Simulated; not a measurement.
# What CsPbF3 (Pm-3m) distorts into, part 3 of 3

Which phase does CsPbF3 (Pm-3m) fall into along its unstable mode, and how much energy does it gain?

DFT PBEsol, scalar-relativistic, plane waves, PAW; PAW set soft_1.

So far. Step 5 (Energy along the mode, all amplitudes (two of the runs …): The lowest of the steps tried is at 0.45 Å, 6.36 meV/atom below the parent; the bottom of the well need not coincide with a step. Step 7 (The new phase in its own primitive cell): The largest force component left is 0.0100 meV/Å and the pressure is -0.005 GPa, within the tolerances set. The cell now holds 21.88 Å³/atom. The relaxed cell has a = 6.714, c = 9.705 Å (conventional setting).

### 8. Modes of the new phase

A relaxed structure may still be a saddle point, so its zone-centre modes are computed. The response to a homogeneous field gives the Born charges and the dielectric tensor.

input.yaml reads:

```yaml
crystal:
  lattice:
    - [-3.3571015355, 3.3571015355, 4.8526303637]
    - [3.3571015355, -3.3571015355, 4.8526303637]
    - [3.3571015355, 3.3571015355, -4.8526303637]
  atoms:
    - { symbol: Cs, position: [0.75, 0.25, 0.5] }
    - { symbol: Cs, position: [0.25, 0.75, 0.5] }
    - { symbol: Pb, position: [0.0, 0.0, 0.0] }
    - { symbol: Pb, position: [0.5, 0.5, 0.0] }
    - { symbol: F, position: [0.25, 0.25, 0.0] }
    - { symbol: F, position: [0.75, 0.75, 0.0] }
    - { symbol: F, position: [0.8034923414, 0.6965076586, 0.5] }
    - { symbol: F, position: [0.1965076586, 0.3034923414, 0.5] }
    - { symbol: F, position: [0.6965076586, 0.1965076586, 0.8930153172] }
    - { symbol: F, position: [0.3034923414, 0.8034923414, 0.1069846828] }
kpoints:
  mp_grid: { grid: [6, 6, 6] }
hamiltonian:
  xc: pbesol
  pseudopotentials: { kind: paw, paw: { folder: soft_1 }, xc_functional: pbe }
scf:
  occupations: { method: fixed }
output:
  eigenvalues: true
phonons:
  method: dfpt
  dielectric: true
  rigid_motions: translations
```

Run with:

```
$ dft run input.yaml --threads 4 --pin off --max-ram 10240MiB --backend cpu --events-out ev --progress --plain --runs-dir out
```

Numbers of over 12 decimals in the logs are rounded to 6 here.

The log of the run:

```text
[...]
Crystal: 10 atoms, lattice volume = 218.759 Å³
Basis set: ecut = 420 eV, 4313 PW (Γ), exchange–correlation on 96×96×96 points (8 copies of the dense FFT grid, shifted against one another)
Bands: 54, of which v1, the nominal top of the filled ones, is band 44 counted from 1 (43 counted from 0)
Symmetry: 16 space group operations
k-points: 112 of 216 (irreducible under 1 space group operation, time reversal used)
[...]
SCF iter   1: F=—  HF=-39504.542681 eV  |F-HF|=—  |Δ(HF+E_count)|=         —  Δρ=1.25e-1  dr2=2.88e1  ethr=3.10e-3  ⟨swp⟩=5.3  Hψ=23360  notcnv=0  defer=762
[...]
SCF iter  12: F=-39496.985660 eV  HF=-39496.985660 eV  |F-HF|=4.37e-11  |Δ(HF+E_count)|=  5.38e-10  Δρ=2.25e-7  dr2=7.59e-11  ethr=1.00e-12  ⟨swp⟩=17.5  Hψ=44854  notcnv=0
SCF 1 converged in 12 iterations: F = -39496.985660 eV  dr2 = 7.59e-11
[...]
NSCF: frozen V_eff on 4 k-points
DFPT response loops at Γ: preconditioner auto → Resta (q_TF=auto, 2.344 Å⁻¹)  ε∞=4.6 (no band partly filled); β = 1.00, the filter's whole step (`scf.mixing.beta` (0.50) is not read by the response loops at its default; to damp them type it under 1.00, their step now; it binds the ground state too); Broyden in place of MSR1
── the response to a field inside a basis, on 6×6×6 k-points: an SCF that follows is theirs, and a resumed run solves both again ──
Bands: 45, of which v1, the nominal top of the filled ones, is band 44 counted from 1 (43 counted from 0)
k-points: 28 of 216
[...]
Eigensolver: Dense (28 Hₖ)
SCF iter   1: F=—  HF=-39496.601705 eV  |F-HF|=—  |Δ(HF+E_count)|=         —  Δρ=4.92e-4  dr2=1.59e-4  ethr=1.00e-1
[...]
SCF iter   5: F=-39496.601882 eV  HF=-39496.601882 eV  |F-HF|=7.75e-8  |Δ(HF+E_count)|=   1.08e-6  Δρ=3.58e-6  dr2=5.09e-8  ethr=8.01e-10
SCF 1 converged in 5 iterations: F = -39496.601882 eV  dr2 = 5.09e-8
[...]
SCF converged after 12 iterations
Free energy (F): -39496.985660 eV
[...]
Internal energy: -39496.985660 eV  (E = F + TS)
E sigma→0 (E₀):  -39496.985660 eV
Fermi energy:    5.424966 eV
[...]
--- Band table (eV; the first three rows and the last of 112) ---
  k-point 0: bands = [... 40 lower, 2.2631, 2.2741, 2.3750, 5.4250, 8.2968, 8.4156, 8.4156, 10.3043, ... 6 higher]
  k-point 1: bands = [... 40 lower, 2.2143, 2.3058, 2.5059, 5.1015, 8.5013, 8.5664, 9.0328, 10.0598, ... 6 higher]
  k-point 2: bands = [... 40 lower, 2.1632, 2.3219, 3.0513, 4.7147, 8.8585, 8.9521, 9.3351, 10.2309, ... 6 higher]
  k-point 111: bands = [... 40 lower, 2.1804, 2.3612, 3.6802, 4.5197, 8.5892, 9.3635, 9.3635, 10.8832, ... 6 higher]
--- Phonons (Γ-DFPT): 8 representative perturbations + reference, on 112 of 216 k-points (Σ response iterations 31) ---
  k mesh reduced under 1 symmetry operation, with k and −k counted as one. Each operation leaves every solved perturbation unchanged. A smaller set is not considered because the run solves the response to a homogeneous field
  ASR residual: 2.617e-4 → 0.000e0 eV/Å²; symmetrization residual: 1.161e-5 eV/Å²
  ASR residual per site (eV/Å²): 3.92e-5 3.92e-5 3.55e-5 3.55e-5 2.62e-4 2.62e-4 1.72e-4 1.72e-4 1.72e-4 1.72e-4
  Γ frequencies (cm⁻¹): -22.02 -22.02 0.00 0.00 0.00 26.79 26.79 55.94 55.94 57.65 57.65 57.97 60.88 69.98 73.85 73.85 104.30 108.01 110.91 114.42 114.42 138.39 138.39 144.83 144.83 148.94 159.00 298.85 303.23 401.78
  ε∞ (high-frequency dielectric tensor):
        3.022831     0.000000     0.000000
        0.000000     3.022831     0.000000
        0.000000     0.000000     3.125050
  softest optical mode at Γ: -22.02 cm⁻¹; the repairs (sum rule, projections) moved no ω² at Γ by more than (2.97 cm⁻¹)²
  Born effective charges Z* (e; rows j = field, columns β = displacement):
    site 0:
         1.27697   -0.00000    0.00000
         0.00000    1.27697    0.00000
        -0.00000   -0.00000    1.44848
    site 1:
         1.27697    0.00000    0.00000
        -0.00000    1.27697    0.00000
         0.00000    0.00000    1.44848
    site 2:
         3.25343   -0.17411   -0.00000
         0.17411    3.25343   -0.00000
         0.00000    0.00000    3.27875
    site 3:
         3.25343    0.17411   -0.00000
        -0.17411    3.25343   -0.00000
         0.00000   -0.00000    3.27875
    site 4:
        -0.75843    0.00000    0.00000
         0.00000   -0.75843   -0.00000
        -0.00000    0.00000   -3.11946
    site 5:
        -0.75843    0.00000    0.00000
         0.00000   -0.75843   -0.00000
        -0.00000    0.00000   -3.11946
    site 6:
        -1.88598   -1.08169    0.00000
        -1.08169   -1.88598    0.00000
        -0.00000   -0.00000   -0.80388
    site 7:
        -1.88598   -1.08169   -0.00000
        -1.08169   -1.88598    0.00000
         0.00000    0.00000   -0.80388
    site 8:
        -1.88598    1.08169    0.00000
         1.08169   -1.88598    0.00000
        -0.00000   -0.00000   -0.80388
    site 9:
        -1.88598    1.08169    0.00000
         1.08169   -1.88598   -0.00000
        -0.00000    0.00000   -0.80388
  Z* charge neutrality: 6.129e-3 e pre-enforcement
  solved inside a basis spanned on kpoints, on 6×6×6 k-points, its susceptibility summed on 8×8×8: ε∞ is read to err by 1.1e-2, Z* by 2.3e-2 e (field_mesh: kpoints solves on kpoints); Z* is corrected for what the basis lacks
  optical modes at Γ without the LO–TO term, one row a degenerate level:
      ω (cm⁻¹)  modes    IR ((D/Å)²/amu)
        -22.02      2             0.0000
         26.79      2             0.2166
         55.94      2             2.6233
         57.65      2             0.0000
         57.97      1             1.2989
         60.88      1             0.0000
         69.98      1             0.0967
[...]
optical modes at Γ + LO–TO along q̂ = [1.0000, 0.0000, 0.0000]:
      ω (cm⁻¹)  modes    IR ((D/Å)²/amu)
[...]
optical modes at Γ + LO–TO along q̂ = [0.0000, 1.0000, 0.0000]:
      ω (cm⁻¹)  modes    IR ((D/Å)²/amu)
[...]
optical modes at Γ + LO–TO along q̂ = [0.0000, 0.0000, 1.0000]:
      ω (cm⁻¹)  modes    IR ((D/Å)²/amu)
[...]
73.85      2             0.0133
        104.30      1             0.0000
        108.01      1             0.0000
        110.91      1             0.0000
        114.42      2             3.1469
        138.39      2             0.0000
        144.83      2            48.5758
        159.00      1             0.0000
        298.85      1             0.0000
        303.23      1             0.0000
        338.70      1            29.8571
        401.78      1             0.0000
```

It took 9.7 min on 4 threads of Arm Neoverse V2, shared host; peak memory 5.4 GiB.

Numbers from this step:

```yaml
sum_rule_residual_before_enforcement: 2.62e-4 eV/Å²
miss_of_the_charge_sum_rule: 0.006129 e
estimated_error_of_the_dielectric_tensor: 0.01058
estimated_error_of_the_born_charges: 0.02250 e
point_group: 4/mmm
highest_optical_mode_at_the_zone_centre_no_lo_to_term: 401.8 cm⁻¹
lowest_optical_zone_centre_mode: -22.02 cm⁻¹
mean_high_frequency_dielectric_constant: 3.057
largest_born_charge_third_of_the_trace: 3.262 e
top_of_the_zone_centre_spectrum_with_the_field: 401.8 cm⁻¹
```

Without the LO-TO term. Patterns of degenerate modes are one choice out of their space. Modes at Γ, with each element's share of the kinetic energy (negative means imaginary):

| mode | frequency (cm⁻¹) | symmetry | Cs % | Pb % | F % |
| --- | --- | --- | --- | --- | --- |
| 1 | -22.0 | Eg | 27 | 0 | 73 |
| 2 | -22.0 | Eg | 27 | 0 | 73 |
| 3 | 0.0 | acoustic | 33 | 52 | 14 |
| 4 | 0.0 | acoustic | 33 | 52 | 14 |
| 5 | 0.0 | acoustic | 33 | 52 | 14 |
| 6 | 26.8 | Eu | 22 | 2 | 76 |
| 7 | 26.8 | Eu | 22 | 2 | 76 |
| 8 | 55.9 | Eu | 38 | 30 | 32 |
| 9 | 55.9 | Eu | 38 | 30 | 32 |
| 10 | 57.6 | Eg | 71 | 0 | 29 |
| 11 | 57.6 | Eg | 71 | 0 | 29 |
| 12 | 58.0 | A2u | 26 | 23 | 51 |
| 13 | 60.9 | B2g | 99 | 0 | 1 |
| 14 | 70.0 | A2u | 40 | 8 | 52 |
| 15 | 73.8 | Eu | 7 | 14 | 79 |
| 16 | 73.8 | Eu | 7 | 14 | 79 |
| 17 | 104.3 | B1u | 0 | 0 | 100 |
| 18 | 108.0 | A1g | 0 | 0 | 100 |
| 19 | 110.9 | A1u | 0 | 100 | 0 |
| 20 | 114.4 | Eu | 0 | 80 | 20 |
| 21 | 114.4 | Eu | 0 | 80 | 20 |
| 22 | 138.4 | Eg | 1 | 0 | 99 |
| 23 | 138.4 | Eg | 1 | 0 | 99 |
| 24 | 144.8 | Eu | 0 | 22 | 78 |
| 25 | 144.8 | Eu | 0 | 22 | 78 |
| 26 | 148.9 | A2u | 0 | 17 | 83 |
| 27 | 159.0 | B2g | 1 | 0 | 99 |
| 28 | 298.9 | B1g | 0 | 0 | 100 |
| 29 | 303.2 | A2g | 0 | 0 | 100 |
| 30 | 401.8 | A2g | 0 | 0 | 100 |

Displacements in mode 2 (-22.0 cm⁻¹), the largest set to 1:
```
Cs1  0.01  0.28  0.00
Cs2 -0.01 -0.28  0.00
Pb3  0.00  0.00  0.00
Pb4  0.00  0.00  0.00
F5   0.05 -1.00  0.00
F6  -0.05  1.00  0.00
F7   0.00  0.00 -0.47
F8   0.00  0.00  0.47
F9   0.00  0.00 -0.51
F10  0.00  0.00  0.51
```

Displacements in mode 17 (104.3 cm⁻¹), the largest set to 1:
```
Cs1  0.00  0.00  0.00
Cs2  0.00  0.00  0.00
Pb3  0.00  0.00  0.00
Pb4  0.00  0.00  0.00
F5   0.00  0.00  0.00
F6   0.00  0.00  0.00
F7   0.00  0.00  1.00
F8   0.00  0.00  1.00
F9   0.00  0.00 -1.00
F10  0.00  0.00 -1.00
```

Optical modes at the zone centre, without and with the macroscopic field of the longitudinal modes; each column is sorted by frequency, so a row need not hold one and the same mode. Modes with and without the field, by row:

| rank among optical modes | no field (cm⁻¹) | q along (1, 0, 0) (cm⁻¹) | q along (0, 0, 1) (cm⁻¹) |
| --- | --- | --- | --- |
| 1 | -22 | -22 | -22 |
| 2 | -22 | -22 | -22 |
| 3 | 26.8 | 26.8 | 26.8 |
| 4 | 26.8 | 27.7 | 26.8 |
| 5 | 55.9 | 55.9 | 55.9 |
| 6 | 55.9 | 57.6 | 55.9 |
| 7 | 57.6 | 57.6 | 57.6 |
| 8 | 57.6 | 58 | 57.6 |
| 9 | 58 | 60.9 | 60.9 |
| 10 | 60.9 | 61.9 | 63.3 |
| 11 | 70 | 70 | 70.6 |
| 12 | 73.8 | 73.8 | 73.8 |
| 13 | 73.8 | 73.9 | 73.8 |
| 14 | 104.3 | 104.3 | 104.3 |
| 15 | 108 | 108 | 108 |
| 16 | 110.9 | 110.9 | 110.9 |
| 17 | 114.4 | 114.4 | 114.4 |
| 18 | 114.4 | 116.4 | 114.4 |
| 19 | 138.4 | 138.4 | 138.4 |
| 20 | 138.4 | 138.4 | 138.4 |
| 21 | 144.8 | 144.8 | 144.8 |
| 22 | 144.8 | 148.9 | 144.8 |
| 23 | 148.9 | 159 | 159 |
| 24 | 159 | 298.9 | 298.9 |
| 25 | 298.9 | 303.2 | 303.2 |
| 26 | 303.2 | 328.3 | 338.7 |
| 27 | 401.8 | 401.8 | 401.8 |

Born charge (rows field, columns displacement) (e), principal values of the symmetric part by kind of site:

| atom | atoms with these values | low | middle | high | mean |
| --- | --- | --- | --- | --- | --- |
| Cs1 | 2 | 1.28 | 1.28 | 1.45 | 1.33 |
| Pb3 | 2 | 3.25 | 3.25 | 3.28 | 3.26 |
| F5 | 2 | -3.12 | -0.76 | -0.76 | -1.55 |
| F7 | 4 | -2.97 | -0.80 | -0.80 | -1.53 |

In full for F7:

```
-1.89 -1.08  0.00
-1.08 -1.89  0.00
 0.00  0.00 -0.80
```

High-frequency dielectric tensor:

```
3.02 0.00 0.00
0.00 3.02 0.00
0.00 0.00 3.13
```

Transverse modes; imaginary modes are left out. Infrared lines, with heights relative to the strongest:

| position (cm⁻¹) | lines merged | relative intensity |
| --- | --- | --- |
| 27 | 1 | 0.4 |
| 56 | 1 | 5.4 |
| 58 | 2 | 2.7 |
| 61 | 1 | 0.0 |
| 70 | 1 | 0.2 |
| 74 | 1 | 0.0 |
| 104 | 1 | 0.0 |
| 108 | 1 | 0.0 |
| 111 | 1 | 0.0 |
| 114 | 1 | 6.5 |
| 138 | 1 | 0.0 |
| 145 | 1 | 100 |
| 149 | 1 | 59 |
| 159 | 1 | 0.0 |
| 299 | 1 | 0.0 |
| 303 | 1 | 0.0 |
| 402 | 1 | 0.0 |

Before it was imposed, the acoustic sum rule was missed by 2.6e-4 eV/Å² and the charge sum rule by 0.0061 e. Small misses are needed for a sound result but don't prove that mesh and cutoff are converged. The lowest optical mode is imaginary, 22.0i cm⁻¹, so the energy falls along it.

### 9. Summary of results

- unstable mode of the parent: q = (-0.5, -0.5, -0.5), 68i cm⁻¹
- depth at the lowest point sampled: 6.36 meV/atom
- largest atomic shift at that point: 0.45 Å
- space group reached (within 0.01 Å): I4/mcm
- energy gained over the parent (first relaxation, on the mesh of the frozen mode): 8.29 meV/atom
- volume per atom, phase reached: 21.9 Å³
- gap on the k-mesh, phase reached: 2.87 eV
- lowest optical zone-centre mode, phase reached: -22.0 cm⁻¹
- highest optical mode at the zone centre (no LO-TO term), phase reached: 402 cm⁻¹

In words: Along this mode the structure falls into I4/mcm, 8.29 meV/atom below the parent. At the parent's cell the well is 6.364 meV/atom deep on the steps tried, with its lowest point at a shift of 0.45 Å. Relaxing atoms and cell changes the gain by +1.93 meV/atom against the lowest step (energies at zero smearing). The new phase still has an imaginary mode at the zone centre of its cell, so it is a saddle point on the way to a lower structure. Of the 4 patterns followed to their end from this parent, this one ends 0.242 meV/atom above the lowest, Imma. Another end point lies within 1 meV/atom; how such a difference moves with mesh and cutoff was not tested. Each path keeps the symmetry of its pattern, so a lower phase may lie along a pattern not tried. Spin-orbit coupling is left out, which can matter for the heavy elements here. The PAW files were made for PBE and serve the other functionals too.

[Logs are printed without paths, hosts, clocks, repeated set-up lines and the standing remarks that a program may print on its own settings, such as how far it seeks lower states.]

[Hosts, paths, dates, database ids (printed as entryN), source tags and the programs' standing remarks are cut or masked in the printed files.]
